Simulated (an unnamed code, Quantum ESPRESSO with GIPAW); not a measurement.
# From a field gradient to a quadrupolar line: 17O in SeO2

A plane-wave PAW calculation (PBEsol, the unnamed code) gives this electric field gradient, in 10²¹ V/m² and Cartesian axes, at one O site of SeO2 (atom 7; bound to Se; site symmetry m):

```
     -4.7840        0.0000        0.0000
      0.0000       13.1409        3.4542
      0.0000        3.4542       -8.3569
```

17O has spin 5/2, Q = -0.02558 barn and |γ|/2π = 5.7742 MHz/T. The cell is the Pmc2_1 form of a database entry, atoms relaxed, static and at 0 K. The PAW files were made for PBE.

**Task.** Find C_Q, η_Q and ν_Q, and the shift and width of the central transition under fast MAS at 9.4 T and 20 T.

1. The tensor is symmetric and traceless. Its eigenvalues, ordered by size, are V_xx = -4.7840, V_yy = -8.8983 and V_zz = 13.6823.

2. η_Q = (V_xx − V_yy)/V_zz = 0.301.

3. C_Q = eQV_zz/h. One unit of 10²¹ V/m² with one barn gives 24.18 MHz, so C_Q = 24.18 × −0.02558 × 13.6823 = -8.463 MHz. A spectrum shows its size, not its sign.

4. ν_Q = 3C_Q/[2I(2I−1)] = 1.269 MHz in size, and P_Q = |C_Q|√(1 + η²/3) = 8.589 MHz.

5. The resonances lie at ν0 = 54.28 and 115.48 MHz, so ν_Q/ν0 is 0.023 at most and second order holds. The centre of gravity moves by δ_Q = −(3/40)(P_Q/ν0)² F × 10⁶ ppm, with F = [I(I+1) − 3/4]/[I²(2I−1)²] = 0.08: -150 ppm at 9.4 T and -33.2 ppm at 20 T.

6. Summing the second-order term over orientations gives a full width of 345 ppm (19 kHz) and 76.1 ppm (8.8 kHz). In ppm both fall as 1/B²: (9.4/20)² = 0.221. The spinning rate must pass the static width for this shape to show cleanly.

Cost of the run (unnamed code, SCF and fields at the nuclei, PBEsol, SeO2, 12 atoms, k-mesh 4×4×3, cutoff 420 eV): 6.2 s of wall time on 4 threads of Arm Neoverse V2, shared host.

[Banner, clock, file and message-heading lines were taken out of the pw.x and gipaw.x logs.]

[Logs are printed without paths, hosts, clocks, repeated set-up lines and the standing remarks that a program may print on its own settings, such as how far it seeks lower states.]

[Hosts, paths, dates, database ids (printed as entryN), source tags and the programs' standing remarks are cut or masked in the printed files.]

[This study's Quantum ESPRESSO runs used a patched development version (8.0dev).]
